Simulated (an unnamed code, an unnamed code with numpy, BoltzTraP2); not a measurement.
# Band extrema and thermoelectric coefficients of AlGaN2, part 2 of 3

Wanted: the gap, valleys, effective masses and constant-relaxation-time transport of AlGaN2.

unnamed code; DFT LDA, scalar-relativistic, plane waves, PAW.

So far, gap on the ground-state mesh (eV): step 2 (a first look on a coarse mesh) 2.86; step 3 (relaxing cell and atoms, k-mesh 8×8×6, smearing width 0.02 eV) 3.05. The relaxed cell has a = 3.115, c = 4.384 Å (conventional setting).

## Step 5: Bands over the whole zone

A mesh of 18×18×14 points at fixed density shows where the extrema lie and feeds the interpolation.

input.yaml reads:

```yaml
crystal:
  lattice:
    - [3.1152864404, 0.0, 0.0]
    - [0.0, 3.1152864404, 0.0]
    - [0.0, 0.0, 4.3843303939]
  atoms:
    - { symbol: Al, position: [0.5, 0.5, 0.5] }
    - { symbol: Ga, position: [0.0, 0.0, 0.0] }
    - { symbol: "N", position: [0.5, 0.0, 0.740051333] }
    - { symbol: "N", position: [0.0, 0.5, 0.259948667] }
kpoints:
  mp_grid: { grid: [8, 8, 6] }
  band_path:
    path:
      - [[0.0, 0.0, 0.0], [0.0, 0.5, 0.0], [0.5, 0.5, 0.0], [0.0, 0.0, 0.0], [0.0, 0.0, 0.5], [0.0, 0.5, 0.5], [0.5, 0.5, 0.5], [0.0, 0.0, 0.5]]
      - [[0.0, 0.5, 0.0], [0.0, 0.5, 0.5]]
      - [[0.5, 0.5, 0.0], [0.5, 0.5, 0.5]]
    npoints: 8
hamiltonian:
  xc: lda
scf:
  occupations: { method: gaussian, width: 0.01 }
  n_extra_bands: 10
output:
  eigenvalues: true
  boltztrap: { nscf_kmesh: [18, 18, 14] }
checkpoint:
  read: start.run
  write: ck
  compress: false
  write_wavefunctions: false
  write_every: 100000
```

On the command line:

```bash
dft run input.yaml --threads 2 --pin off --max-ram 5120MiB --backend cpu --events-out ev --progress --plain --runs-dir out
```

Numbers of over 12 decimals in the logs are rounded to 6 here.

The log of the run:

```text
[...]
Crystal: 4 atoms, lattice volume = 42.550 Å³
Basis set: ecut = 420 eV, 847 PW (Γ)
Bands: 23, of which v1, the nominal top of the filled ones, is band 13 counted from 1 (12 counted from 0)
Symmetry: 8 space group operations
[...]
k-points: 60 of 384 (time reversal used)
[...]
SCF iter   1: F=—  HF=-4971.891800 eV  |F-HF|=—  |Δ(HF+E_count)|=         —  Δρ=1.13e-7  dr2=3.46e-12  ethr=3.91e-8  ⟨swp⟩=3.0  Hψ=10433  notcnv=0
eigensolver tolerance schedule: the retry pair's looser diagonalisation over-reported the residual by 2939251.86 of it (diagonalisation noise at an unbounded share of the residual, at the tolerance the schedule requests for it); recorded, not acted on — ethr = c·dr2/N_el stays at c = 1.0e-1
[...]
SCF iter   6: F=-4971.891800 eV  HF=-4971.891800 eV  |F-HF|=0.00e0  |Δ(HF+E_count)|=    0.00e0  Δρ=9.40e-10  dr2=1.93e-16  ethr=1.00e-12  ⟨swp⟩=1.0  Hψ=3000  notcnv=0
SCF 1 converged in 6 iterations: F = -4971.891800 eV  dr2 = 1.93e-16
[...]
NSCF: frozen V_eff on 75 k-points
[...]
SCF converged after 6 iterations
Free energy (F): -4971.891800 eV
[...]
Internal energy: -4971.891800 eV  (E = F + TS)
E sigma→0 (E₀):  -4971.891800 eV
Fermi energy:    9.945034 eV
[...]
--- Band table (eV; the first three rows and the last of 60) ---
  k-point 0: bands = [... 9 lower, 6.0135, 8.1942, 8.4176, 8.4176, 11.4724, 11.9226, 15.9999, 19.7157, ... 6 higher]
  k-point 1: bands = [... 9 lower, 6.1392, 7.6324, 8.2320, 8.2320, 11.9296, 12.4306, 16.1529, 19.2114, ... 6 higher]
  k-point 2: bands = [... 9 lower, 6.4813, 6.5822, 7.7723, 7.7723, 12.9298, 13.4255, 16.4845, 18.0718, ... 6 higher]
  k-point 59: bands = [... 9 lower, 4.3024, 5.0705, 5.0752, 5.0752, 14.5846, 14.5846, 17.4372, 19.3172, ... 6 higher]
```

Run time: 14 s. Hardware: 2 threads of Arm Neoverse V2, shared host; peak memory 0.43 GiB.

Electronic bands along the path, in eV, zero at the Fermi level of the run; v1 is the highest filled band, c1 the lowest empty one:

| point | v4 | v3 | v2 | v1 | c1 | c2 | c3 |
| --- | --- | --- | --- | --- | --- | --- | --- |
| Γ | -3.93 | -1.75 | -1.53 | -1.53 | 1.53 | 1.98 | 6.05 |
| halfway | -3.94 | -3.45 | -2.48 | -1.67 | 3.27 | 3.82 | 7.22 |
| X | -4.56 | -4.47 | -2.53 | -2.25 | 5.66 | 5.73 | 6.49 |
| halfway | -4.24 | -4.19 | -3.70 | -3.65 | 3.50 | 3.72 | 6.15 |
| M | -3.90 | -3.87 | -3.87 | -3.84 | 1.73 | 1.73 | 4.83 |
| halfway | -4.87 | -4.54 | -2.86 | -2.80 | 3.74 | 4.56 | 6.64 |
| Γ | -3.93 | -1.75 | -1.53 | -1.53 | 1.53 | 1.98 | 6.05 |
| halfway | -3.66 | -2.83 | -1.92 | -1.92 | 2.44 | 2.99 | 6.38 |
| Z | -3.14 | -3.14 | -2.55 | -2.55 | 3.78 | 3.92 | 6.50 |
| halfway | -2.84 | -2.75 | -2.52 | -2.35 | 4.38 | 4.98 | 6.80 |
| R | -2.50 | -2.42 | -2.15 | -2.12 | 3.79 | 5.16 | 7.67 |
| halfway | -4.41 | -4.15 | -3.06 | -3.00 | 5.33 | 5.58 | 5.83 |
| A | -5.64 | -4.88 | -4.87 | -4.87 | 4.64 | 4.64 | 7.49 |
| halfway | -4.59 | -4.46 | -2.49 | -2.18 | 5.59 | 6.04 | 6.13 |
| Z | -3.14 | -3.14 | -2.55 | -2.55 | 3.78 | 3.92 | 6.50 |
| jump to X | -4.56 | -4.47 | -2.53 | -2.25 | 5.66 | 5.73 | 6.49 |
| halfway | -3.27 | -3.19 | -2.52 | -2.19 | 4.70 | 5.69 | 6.74 |
| R | -2.50 | -2.42 | -2.15 | -2.12 | 3.79 | 5.16 | 7.67 |
| jump to M | -3.90 | -3.87 | -3.87 | -3.84 | 1.73 | 1.73 | 4.83 |
| halfway | -4.68 | -4.42 | -4.42 | -4.29 | 3.03 | 3.03 | 6.01 |
| A | -5.64 | -4.88 | -4.87 | -4.87 | 4.64 | 4.64 | 7.49 |

The electronic bands as a text plot (rows in eV, shown from -7.9 to 4.8 only):

```
    4.6 |    +   +   +   +           +    +  ++++    +    +     +
    4.0 |   +    +      + ++      +++ ++++            ++   ++
    3.5 |   +     +      +++     ++                            +
    3.0 |  +       +   ++   +   +
    2.4 | +            +     + ++                             +
    1.9 |+          +++      +++                             +
    1.4 |                     +
    0.9 |
    0.3 |
   -0.2 |
   -0.7 |
   -1.3 |
   -1.8 |*****              *****
   -2.3 | *** **          ***  * **********        **********
   -2.8 |    ** *        *  *   *  ***** ****     *   **   *
   -3.4 |  ***   *     **        ***       *     *   ***  *
   -3.9 |**** *   *****   ** **** *        ***  *   *    *   **
   -4.4 | *    ****    * *  *      *        * * *  *  ***     **
   -5.0 |  * **         ****        *        ***  *  *         **
   -5.5 |   **          **           *       *****  *           *
   -6.0 |     ******   *                      ***  *    *      **
   -6.6 |           ***                      *   **      *   **
   -7.1 |                             *     *             *
   -7.6 |                              *****               **
         Γ     X     M        Γ   Z      R     A       Z|X R|M  A
```

On this path the gap is direct, 3.05 eV, with the valence top at Γ and the conduction bottom at Γ.

## Step 6: Effective masses

The curvature is taken from levels at small steps around each extremum, in 13 directions and at two step lengths.

input.yaml, the sections that differ from step 5:

```yaml
kpoints:
  mp_grid: { grid: [8, 8, 6] }
output:
  eigenvalues: true
  eigenstates:
    kpoints:
      - [0.0, 0.0, 0.0]
      - [0.003966506, 0.0, 0.0]
      - [0.0, 0.003966506, 0.0]
      - [0.0, 0.0, 0.005582303]
      - [0.002804743, 0.002804743, 0.0]
      - [0.002804743, -0.002804743, 0.0]
      - [0.002804743, 0.0, 0.003947284]
      - [0.002804743, 0.0, -0.003947284]
      [... 204 more points cut here ...]
# crystal, hamiltonian, scf, checkpoint: as in step 5
```

The log of the run:

```text
[...]
Crystal: 4 atoms, lattice volume = 42.550 Å³
Basis set: ecut = 420 eV, 847 PW (Γ)
Bands: 23, of which v1, the nominal top of the filled ones, is band 13 counted from 1 (12 counted from 0)
Symmetry: 8 space group operations
[...]
k-points: 60 of 384 (time reversal used)
[...]
SCF iter   6: F=-4971.891800 eV  HF=-4971.891800 eV  |F-HF|=0.00e0  |Δ(HF+E_count)|=    0.00e0  Δρ=9.40e-10  dr2=1.93e-16  ethr=1.00e-12  ⟨swp⟩=1.0  Hψ=3000  notcnv=0
SCF 1 converged in 6 iterations: F = -4971.891800 eV  dr2 = 1.93e-16
[...]
SCF converged after 6 iterations
Free energy (F): -4971.891800 eV
[...]
Internal energy: -4971.891800 eV  (E = F + TS)
E sigma→0 (E₀):  -4971.891800 eV
Fermi energy:    9.945034 eV
[...]
--- Band table (eV; the first three rows and the last of 60) ---
  k-point 0: bands = [... 9 lower, 6.0135, 8.1942, 8.4176, 8.4176, 11.4724, 11.9226, 15.9999, 19.7157, ... 6 higher]
  k-point 1: bands = [... 9 lower, 6.1392, 7.6324, 8.2320, 8.2320, 11.9296, 12.4306, 16.1529, 19.2114, ... 6 higher]
  k-point 2: bands = [... 9 lower, 6.4813, 6.5822, 7.7723, 7.7723, 12.9298, 13.4255, 16.4845, 18.0718, ... 6 higher]
  k-point 59: bands = [... 9 lower, 4.3024, 5.0705, 5.0752, 5.0752, 14.5846, 14.5846, 17.4372, 19.3172, ... 6 higher]
```

Elapsed: 8.3 s, on 2 threads; peak memory 0.35 GiB.

This step gave:

- gap: 3.055 eV
- least direct gap at the extrema: 3.055 eV

Principal masses from central differences at 0.008 and 0.03 1/Å; none where several bands meet, where no mass tensor could be fitted or where the gap at the point is too small for a parabola. Band extrema:

| band | point | k1 | k2 | k3 | valleys in the zone | degeneracy | E - E_VBM (eV) | direct gap there (eV) | m1 (m_e) | m2 (m_e) | m3 (m_e) | DOS mass of one valley (m_e) | conductivity mass (m_e) | non-parabolicity (1/eV) |
| --- | --- | --- | --- | --- | --- | --- | --- | --- | --- | --- | --- | --- | --- | --- |
| conduction | Γ | 0 | 0 | 0 | 1 | 1 | 3.055 | 3.055 | 0.246 | 0.246 | 0.391 | 0.287 | 0.28 | - |
| conduction | M | -0.5 | -0.5 | 0 | 1 | 2 | 3.261 | 5.577 | - | - | - | - | - | - |
| valence | Γ | 0 | 0 | 0 | 1 | 2 | 0 | 3.055 | - | - | - | - | - | - |
| valence | R | 0 | -0.5 | -0.5 | 2 | 1 | -0.5972 | 5.917 | - | - | - | - | - | - |

Cartesian directions of the cell. Directional masses, by row:

| band | point | branch from the edge | offset from the edge (eV) | m along 100 (m_e) | m along 010 (m_e) | m along 001 (m_e) | m along 110 (m_e) | m along 101 (m_e) | m along 011 (m_e) | m along 111 (m_e) |
| --- | --- | --- | --- | --- | --- | --- | --- | --- | --- | --- |
| conduction | Γ | 1 | 0 | 0.246 | 0.246 | 0.391 | 0.246 | 0.302 | 0.302 | 0.28 |
| conduction | M | 1 | 0 | 0.466 | 0.466 | 0.331 | 0.617 | 0.383 | 0.383 | 0.486 |
| conduction | M | 2 | 0 | 0.411 | 0.411 | 0.331 | 0.332 | 0.359 | 0.359 | 0.326 |
| valence | Γ | 1 | 0 | 9.27 | 9.27 | 1.1 | 1.14 | 1.93 | 1.93 | 1.12 |
| valence | Γ | 2 | 0 | 0.215 | 0.215 | 1.1 | 0.259 | 0.362 | 0.362 | 0.348 |
| valence | R | 1 | 0 | - | 3.34 | 5.94 | - | - | 4.33 | - |
| valence | R | 2 | 0.0212 | 0.13 | 1.86 | 0.38 | 0.239 | 0.192 | 0.643 | 0.273 |

The band alignment (eV, zero at the valence-band maximum):

|  | energy (eV) |
| --- | --- |
| conduction Γ | 3.06 |
| conduction M | 3.26 |
| conduction M | 3.26 |
| valence Γ | 0.00 |
| valence Γ | 0.00 |
| valence R | -0.60 |
| valence R | -0.62 |

The refined gap is 3.055 eV, within a few meV of the value on the ground-state mesh.

## Step 7: Boltzmann transport at constant relaxation time

The bands are interpolated by star functions and summed on a fine mesh. With rigid bands and one relaxation time τ, the Seebeck coefficient is free of τ and the conductivities scale with it.

This step: DFT LDA, scalar-relativistic, plane waves, PAW (unnamed code with numpy post-processing).

This step gave:

```yaml
hole_density_of_states_mass_at_300_k: 2.59 m_e, all valleys
electron_density_of_states_mass_at_300_k: 0.291 m_e, all valleys; rough where light
gap_used: 3.055 eV
```

Rigid bands, constant relaxation time; rows that the mesh does not resolve are left out; y agrees with x. Transport, by row, the first 40 of 47 rows:

| T (K) | doping (cm^-3, + holes) | mu - E_VBM (eV) | S x (uV/K) | S z (uV/K) | sigma/tau x (1/(Ω m s)) | sigma/tau z (1/(Ω m s)) | kappa_e/tau x (W/(m K s)) | kappa_e/tau z (W/(m K s)) | S² sigma/tau x (W/(m K² s)) | S² sigma/tau z (W/(m K² s)) | R_H, B along z (cm³/C) | Lorenz number (1e-8 V²/K²) | conductivity mass (m_e) | minority/majority carriers | mean S with tau ~ 1/DOS (uV/K) |
| --- | --- | --- | --- | --- | --- | --- | --- | --- | --- | --- | --- | --- | --- | --- | --- |
| 300 | -1.00e21 | 3.621 | -27.2 | -29.3 | 6.64e19 | 6.60e19 | 4.83e14 | 4.79e14 | 4.92e10 | 5.68e10 | -0.00616 | 2.42 | 0.425 | 1.60e-62 | -12.1 |
| 300 | -3.00e20 | 3.399 | -45.7 | -54 | 2.30e19 | 2.03e19 | 1.66e14 | 1.44e14 | 4.81e10 | 5.91e10 | -0.0211 | 2.4 | 0.383 | 2.80e-58 | -21.8 |
| 300 | -1.00e20 | 3.276 | -64.5 | -80.8 | 9.06e18 | 6.37e18 | 6.92e13 | 5.14e13 | 3.77e10 | 4.16e10 | -0.0631 | 2.58 | 0.345 | 9.60e-56 | 5.4 |
| 300 | -3.00e19 | 3.165 | -91.4 | -94.9 | 3.07e18 | 1.93e18 | 2.12e13 | 1.42e13 | 2.57e10 | 1.74e10 | -0.208 | 2.33 | 0.314 | 2.30e-53 | -49.6 |
| 300 | -3.00e18 | 3.054 | -245.1 | -246.1 | 3.26e17 | 2.03e17 | 1.90e12 | 1.21e12 | 1.96e10 | 1.23e10 | -2.08 | 1.96 | 0.297 | 1.70e-50 | -197.7 |
| 300 | -1.00e18 | 3.022 | -335.5 | -336.6 | 1.09e17 | 6.80e16 | 6.24e11 | 3.95e11 | 1.23e10 | 7.70e9 | -6.24 | 1.91 | 0.295 | 1.80e-49 | -286.5 |
| 300 | -1.00e17 | 2.96 | -531.9 | -533.1 | 1.10e16 | 6.82e15 | 6.19e10 | 3.91e10 | 3.10e9 | 1.94e9 | -62.3 | 1.89 | 0.294 | 2.00e-47 | -482.1 |
| 300 | 1.00e17 | 0.1798 | 822.4 | 822 | 2.79e15 | 2.24e15 | 1.71e10 | 1.55e10 | 1.88e9 | 1.52e9 | 51.2 | 2.12 | 1.08 | 2.00e-47 | 750.9 |
| 300 | 1.00e18 | 0.1202 | 624 | 623.7 | 2.79e16 | 2.24e16 | 1.71e11 | 1.55e11 | 1.09e10 | 8.72e9 | 5.12 | 2.12 | 1.08 | 2.00e-49 | 552.5 |
| 300 | 3.00e18 | 0.0916 | 529.5 | 529.4 | 8.36e16 | 6.72e16 | 5.14e11 | 4.65e11 | 2.34e10 | 1.88e10 | 1.7 | 2.12 | 1.08 | 2.20e-50 | 458 |
| 300 | 1.00e19 | 0.0599 | 426.4 | 426.7 | 2.79e17 | 2.24e17 | 1.72e12 | 1.55e12 | 5.07e10 | 4.07e10 | 0.508 | 2.13 | 1.08 | 1.90e-51 | 355 |
| 300 | 3.00e19 | 0.0298 | 333.4 | 335 | 8.37e17 | 6.69e17 | 5.21e12 | 4.68e12 | 9.31e10 | 7.51e10 | 0.167 | 2.15 | 1.08 | 2.00e-52 | 262.2 |
| 300 | 1.00e20 | -0.0069 | 236.1 | 241.3 | 2.78e18 | 2.20e18 | 1.78e13 | 1.57e13 | 1.55e11 | 1.28e11 | 0.0479 | 2.2 | 1.09 | 1.40e-53 | 165.1 |
| 300 | 3.00e20 | -0.049 | 160.2 | 170.3 | 8.08e18 | 6.47e18 | 5.40e13 | 4.67e13 | 2.07e11 | 1.88e11 | 0.015 | 2.28 | 1.12 | 9.50e-55 | 89.6 |
| 300 | 1.00e21 | -0.1135 | 100.4 | 110.8 | 2.45e19 | 2.12e19 | 1.65e14 | 1.46e14 | 2.46e11 | 2.60e11 | 0.00415 | 2.27 | 1.21 | 2.40e-56 | 51.9 |
| 600 | -1.00e21 | 3.613 | -53.5 | -56.9 | 6.60e19 | 6.56e19 | 9.39e14 | 9.25e14 | 1.89e11 | 2.12e11 | -0.00617 | 2.36 | 0.428 | 1.60e-31 | -23.4 |
| 600 | -3.00e20 | 3.385 | -88.1 | -101.4 | 2.27e19 | 2.01e19 | 3.23e14 | 2.82e14 | 1.76e11 | 2.07e11 | -0.0211 | 2.36 | 0.387 | 4.40e-29 | -31.4 |
| 600 | -1.00e20 | 3.25 | -124.4 | -147.3 | 8.66e18 | 6.51e18 | 1.30e14 | 1.04e14 | 1.34e11 | 1.41e11 | -0.0637 | 2.54 | 0.355 | 1.80e-27 | -32.6 |
| 600 | -3.00e19 | 3.135 | -179 | -198.1 | 2.87e18 | 1.94e18 | 4.20e13 | 3.30e13 | 9.21e10 | 7.61e10 | -0.211 | 2.54 | 0.33 | 5.60e-26 | -97.9 |
| 600 | -1.00e19 | 3.057 | -254.6 | -270 | 9.93e17 | 6.52e17 | 1.38e13 | 1.07e13 | 6.44e10 | 4.75e10 | -0.631 | 2.42 | 0.32 | 7.70e-25 | -179.1 |
| 600 | -3.00e18 | 2.985 | -351.1 | -365 | 3.02e17 | 1.97e17 | 4.09e12 | 3.15e12 | 3.72e10 | 2.62e10 | -2.1 | 2.36 | 0.317 | 1.00e-23 | -277.2 |
| 600 | -1.00e18 | 2.926 | -443.7 | -457.2 | 1.01e17 | 6.56e16 | 1.36e12 | 1.04e12 | 1.99e10 | 1.37e10 | -6.31 | 2.34 | 0.316 | 9.60e-23 | -370.2 |
| 600 | -1.00e17 | 2.806 | -641.1 | -654.5 | 1.01e16 | 6.57e15 | 1.35e11 | 1.04e11 | 4.16e9 | 2.81e9 | -63 | 2.33 | 0.315 | 9.80e-21 | -567.8 |
| 600 | 1.00e17 | 0.4239 | 938.7 | 949.9 | 2.52e15 | 2.15e15 | 3.13e10 | 2.78e10 | 2.22e9 | 1.94e9 | 43.5 | 2.1 | 1.18 | 9.90e-21 | 857 |
| 600 | 1.00e18 | 0.3048 | 740.3 | 751.5 | 2.52e16 | 2.15e16 | 3.13e11 | 2.78e11 | 1.38e10 | 1.21e10 | 4.35 | 2.1 | 1.18 | 9.90e-23 | 658.6 |
| 600 | 3.00e18 | 0.2479 | 645.7 | 656.9 | 7.55e16 | 6.45e16 | 9.39e11 | 8.34e11 | 3.15e10 | 2.78e10 | 1.45 | 2.1 | 1.18 | 1.10e-23 | 564 |
| 600 | 1.00e19 | 0.1853 | 542.2 | 553.5 | 2.52e17 | 2.15e17 | 3.13e12 | 2.78e12 | 7.40e10 | 6.58e10 | 0.434 | 2.1 | 1.18 | 9.80e-25 | 460.7 |
| 600 | 3.00e19 | 0.1277 | 448.3 | 459.6 | 7.54e17 | 6.44e17 | 9.38e12 | 8.32e12 | 1.51e11 | 1.36e11 | 0.144 | 2.1 | 1.18 | 1.10e-25 | 367.1 |
| 600 | 1.00e20 | 0.0627 | 347.1 | 358.5 | 2.50e18 | 2.14e18 | 3.11e13 | 2.75e13 | 3.01e11 | 2.75e11 | 0.0428 | 2.1 | 1.18 | 9.10e-27 | 267.2 |
| 600 | 3.00e20 | -0.0016 | 259.2 | 270.5 | 7.37e18 | 6.40e18 | 9.24e13 | 8.13e13 | 4.95e11 | 4.68e11 | 0.0139 | 2.1 | 1.2 | 8.80e-28 | 183.3 |
| 600 | 1.00e21 | -0.0866 | 173.5 | 182.6 | 2.35e19 | 2.12e19 | 2.99e14 | 2.62e14 | 7.07e11 | 7.06e11 | 0.00388 | 2.1 | 1.24 | 5.10e-29 | 112.5 |
| 900 | -1.00e21 | 3.601 | -78 | -82.7 | 6.53e19 | 6.49e19 | 1.35e15 | 1.33e15 | 3.98e11 | 4.44e11 | -0.00619 | 2.29 | 0.432 | 5.30e-21 | -34.9 |
| 900 | -3.00e20 | 3.362 | -126 | -141.1 | 2.22e19 | 2.00e19 | 4.67e14 | 4.12e14 | 3.52e11 | 3.98e11 | -0.0211 | 2.32 | 0.394 | 3.80e-19 | -47.1 |
| 900 | -1.00e20 | 3.212 | -178.1 | -202.5 | 8.21e18 | 6.57e18 | 1.80e14 | 1.50e14 | 2.60e11 | 2.69e11 | -0.0641 | 2.47 | 0.368 | 8.00e-18 | -73.7 |
| 900 | -3.00e19 | 3.083 | -251.7 | -278.2 | 2.64e18 | 1.96e18 | 5.88e13 | 4.85e13 | 1.68e11 | 1.52e11 | -0.214 | 2.55 | 0.35 | 1.40e-16 | -148.3 |
| 900 | -1.00e19 | 2.984 | -334.7 | -360.8 | 9.05e17 | 6.54e17 | 2.00e13 | 1.65e13 | 1.01e11 | 8.51e10 | -0.641 | 2.55 | 0.343 | 1.50e-15 | -233.9 |
| 900 | -3.00e18 | 2.886 | -434 | -459.8 | 2.74e17 | 1.96e17 | 6.03e12 | 4.98e12 | 5.17e10 | 4.15e10 | -2.13 | 2.54 | 0.34 | 1.80e-14 | -334.3 |
| 900 | -1.00e18 | 2.799 | -527.3 | -553 | 9.17e16 | 6.54e16 | 2.01e12 | 1.66e12 | 2.55e10 | 2.00e10 | -6.4 | 2.54 | 0.34 | 1.60e-13 | -428 |
| 900 | -1.00e17 | 2.62 | -725.1 | -750.8 | 9.19e15 | 6.54e15 | 2.02e11 | 1.66e11 | 4.83e9 | 3.69e9 | -64 | 2.54 | 0.339 | 1.70e-11 | -625.9 |
| 900 | 1.00e17 | 0.6946 | 1006 | 1012 | 2.36e15 | 2.10e15 | 4.28e10 | 3.56e10 | 2.38e9 | 2.15e9 | 39.7 | 1.97 | 1.24 | 1.70e-11 | 928.2 |

Mean of the diagonal. Table of Seebeck coefficient by p-type doping:

| p-type doping (cm^-3) | 300 K (μV/K) | 600 K (μV/K) | 900 K (μV/K) |
| --- | --- | --- | --- |
| 1.0e17 | 822 | 942 | 1008 |
| 1.0e18 | 624 | 744 | 809 |
| 3.0e18 | 530 | 649 | 715 |
| 1.0e19 | 426 | 546 | 611 |
| 3.0e19 | 334 | 452 | 517 |
| 1.0e20 | 238 | 351 | 414 |
| 3.0e20 | 164 | 263 | 322 |
| 1.0e21 | 104 | 176 | 227 |

The density of states has structure finer than the step of the table below, so its rows give means over 0.2 eV, whole bins alone (the curve runs from -1.5 to 4.54 eV). Peaks (eV: height): -0.62: 3.27.

Table of density of states by energy, zero at the valence-band maximum; means over each step:

| energy (eV) | density of states (states/eV/cell) |
| --- | --- |
| -1.4 | 2.79 |
| -1.2 | 2.81 |
| -1.0 | 2.80 |
| -0.8 | 2.43 |
| -0.6 | 2.63 |
| -0.4 | 1.66 |
| -0.2 | 1.04 |
| 0.0 | 0.145 |
| 0.2 | 0 |
| 0.4 | 0 |
| 0.6 | 0 |
| 0.8 | 0 |
| 1.0 | 0 |
| 1.2 | 0 |
| 1.4 | 0 |
| 1.6 | 0 |
| 1.8 | 0 |
| 2.0 | 0 |
| 2.2 | 0 |
| 2.4 | 0 |
| 2.6 | 0 |
| 2.8 | 0 |
| 3.0 | 0.00160 |
| 3.2 | 0.0240 |
| 3.4 | 0.0925 |
| 3.6 | 0.169 |
| 3.8 | 0.248 |
| 4.0 | 0.322 |
| 4.2 | 0.402 |
| 4.4 | 0.491 |

Settings: bands on 18×18×14 points, 2723 star functions (5 a point), sums on 105×105×72; no shift of the gap.

The thermal density-of-states mass of electrons, 0.29 mₑ, agrees with 0.29 mₑ from the curvature and the valley count.

(Part 2 of 3 ends here.)

[Launcher and loader lines and one remark on files are left out of these logs.]

[Logs are printed without paths, hosts, clocks, repeated set-up lines and the standing remarks that a program may print on its own settings, such as how far it seeks lower states.]

[Hosts, paths, dates, database ids (printed as entryN), source tags and the programs' standing remarks are cut or masked in the printed files.]
